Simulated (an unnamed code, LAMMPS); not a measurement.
# Site preference of C in place of B in glassy B2O3 (130 atoms): runs compared

Aim: make C in place of B at several sites of glassy B2O3 (130 atoms), relax each, and compare their energies.

Computed with the unnamed code: Kohn-Sham DFT, RPBE, PAW (set soft_2), plane waves.

### 1. The cell as built

The cell holds 130 atoms: 52 B and 78 O. Its edges and angles: a = 11.435 Å, b = 11.435 Å, c = 11.435 Å, α = 90.0°, β = 90.0°, γ = 90.0°. 130 atoms (52 B, 78 O) placed at random at 1.93 g/cm³, melted at 3000 K for 20 ps at fixed volume with the Buckingham and Coulomb pair potential of Guillot and Sator (Geochim. Cosmochim. Acta 71, 1249 (2007)) with the boron terms of Wang et al. (J. Non-Cryst. Solids 498, 294 (2018)). Quenched from 3000 K to 300 K at 20 K/ps and fixed volume, held 10 ps at zero pressure.

What the set-up can't give: The quench rate of 20 K/ps is orders of magnitude faster than experiment, which tends to freeze in extra defects. The network of bonds at the start is that of the classical potential that made the cell, and needn't be the one that DFT or experiment would give. Sampling is at Γ alone, for a cell whose shortest periodic width is 11 Å.

### 2. The reference run

The reference is a single point at the end of the relaxation.

Every defect cell starts from the geometry of this run and is relaxed in the fixed cell.

Its input, with most atom lines left out:

```yaml
crystal:
  lattice:
    - [11.43473, 0.0, 0.0]
    - [0.0, 11.43473, 0.0]
    - [0.0, 0.0, 11.43473]
  atoms:
    - { symbol: B, position: [0.51981, 0.68493, 0.97859] }
    - { symbol: B, position: [0.4156, 0.24709, 0.61565] }
    - { symbol: B, position: [0.27797, 0.5313, 0.53514] }
    - { symbol: B, position: [0.74982, 0.22418, 0.88011] }
    - { symbol: B, position: [0.14038, 0.21948, 0.25811] }
    - { symbol: B, position: [0.88521, 0.71922, 0.9601] }
    - { symbol: B, position: [0.87878, 0.6675, 0.39918] }
    [... atom lines 8 to 130 left out ...]
kpoints:
  mp_grid: { grid: [1, 1, 1] }
hamiltonian:
  xc: rpbe
scf:
  occupations: { method: gaussian, width: 0.05 }
output:
  forces: true
  stress: true
  populations: intrinsic
  dos:
    method: { smearing: { sigma: 0.15 } }
    de: 0.1
    projected: { site_lists: { B: [B], O: [O] } }
  eigenvalues: true
  write_density: true
  write_potential: true
  volumetric_format: npy
  elf: true
```

| Quantity | Value |
| --- | --- |
| free energy per atom | -405.1692 eV/atom |
| r.m.s. force component | 0.01127 eV/Å |
| pressure | 0.5075 GPa |

Filled and empty levels are parted by 5.72 eV (at Γ alone); a semilocal functional tends to put such gaps too low. In a disordered cell it changes from sample to sample, and tail or defect levels can set it.

### 3. The runs

Each row is one run, on 4 threads of Intel Xeon at 2.80GHz (Skylake/Cascade Lake), shared host. The free energy is the program's total, comparable only between runs with the same functional, potentials and atoms.

```
                                 run  atoms                outcome  ionic steps, all passes  free energy (eV)     time  host memory (GiB)
           Single point at the start    130              converged                        -        -52657.071     18 s                2.0
                          Relaxation    130              converged                       22        -52671.992  5.8 min                2.0
Single point at the relaxed geometry    130              converged                        -        -52671.992     38 s                2.1
           C on a site of B, site B9    130              converged                       17        -52761.599   13 min                3.6
          C on a site of B, site B25    130              converged                       14        -52761.136   11 min                3.6
           C on a site of B, site B4    130              converged                       14        -52761.518   12 min                3.6
          C on a site of B, site B14    130  cut at the time limit                        7        -52761.543  7.1 min                3.6
```

Local excerpt of 10 atoms (numbers count through the whole input) about site B9, the cheapest one, after relaxation; x, y, z are measured from there.

```
atom      x      y      z  distance (Å)  bonds  moment (μB)
  C9   0.14   0.19  -0.23          0.33      3         0.27
 O54  -0.35   0.98   0.78          1.30      2         0.04
 O61  -0.79  -0.47  -0.98          1.34      2         0.04
 O96   1.26  -0.57   0.04          1.38      2         0.05
 B44  -1.12  -1.81  -0.82          2.28      3         0.01
 B18  -1.65   1.08   1.32          2.38      3         0.01
 B36   2.15  -0.57   1.12          2.49      3         0.01
O118  -0.66  -2.63   0.17          2.71      2         0.00
 O90  -2.55   0.07   1.11          2.78      2         0.00
 O64  -0.11  -1.64   2.30          2.82      2         0.00
```

The column of bonds counts only the pairs O-B within 1.82 Å, O-C within 1.73 Å; other neighbours, such as metal atoms beside each other in a compound, aren't counted, and periodic images can show an atom twice.

### 4. The sites compared

All these cells hold the same atoms, so their energies can be compared with no chemical potential.

```
 site  neighbours  mean distance (Å)  atoms within 6 Å  energy over the best site (eV)  before relaxation (eV)  gain on relaxing (eV)  moment (μB)
   B9          O3               1.38                81                            0.00                    0.00                   0.44          1.0
B14 *          O3               1.38                78                            0.06                    0.27                   0.66            -
   B4          O3               1.38                82                            0.08                    0.37                   0.73          1.0
  B25          O3               1.40                80                            0.46                    0.82                   0.80          1.0
```

* The relaxation didn't finish, so this cell's energy would fall further, and differences against it can move either way. Neighbours are those of the relaxed host within 1.77 Å (O-B); other pairs aren't counted.

### 5. What came out

The cheapest site is B9 (3 neighbours, O3); the dearest, B25 (3 neighbours, O3), costs 0.46 eV more. Over 4 sites the energy rises with the mean distance to neighbours (correlation +0.90), though four sites are too few to show a cause. B14 hadn't finished relaxing and could end below the best site. Relaxation gains 0.44 to 0.80 eV and leaves the best site the same.

**Limits.** Defects are neutral and interact with their images. The reference ran with gaussian smearing of 0.05 eV, but 4 of the 4 defect cells with fermi-dirac smearing of 0.025 eV, spin polarised. In a disordered cell the relaxation can also rearrange atoms far from the site. In the spin-polarised runs the search for a state of lower energy was switched off. Only 4 of the 52 B sites were tried; unless symmetry makes the others alike to these, a cheaper one may exist. A local or semilocal functional tends to spread out the unpaired spin of such defects. The stress is far from hydrostatic: its diagonal is 2.5, -1.8, 0.8 GPa, compression counted positive.

The DFT runs together took 50 min of wall time.

[Logs are printed without paths, hosts, clocks, repeated set-up lines and the standing remarks that a program may print on its own settings, such as how far it seeks lower states.]

[Hosts, paths, dates, database ids (printed as entryN), source tags and the programs' standing remarks are cut or masked in the printed files.]
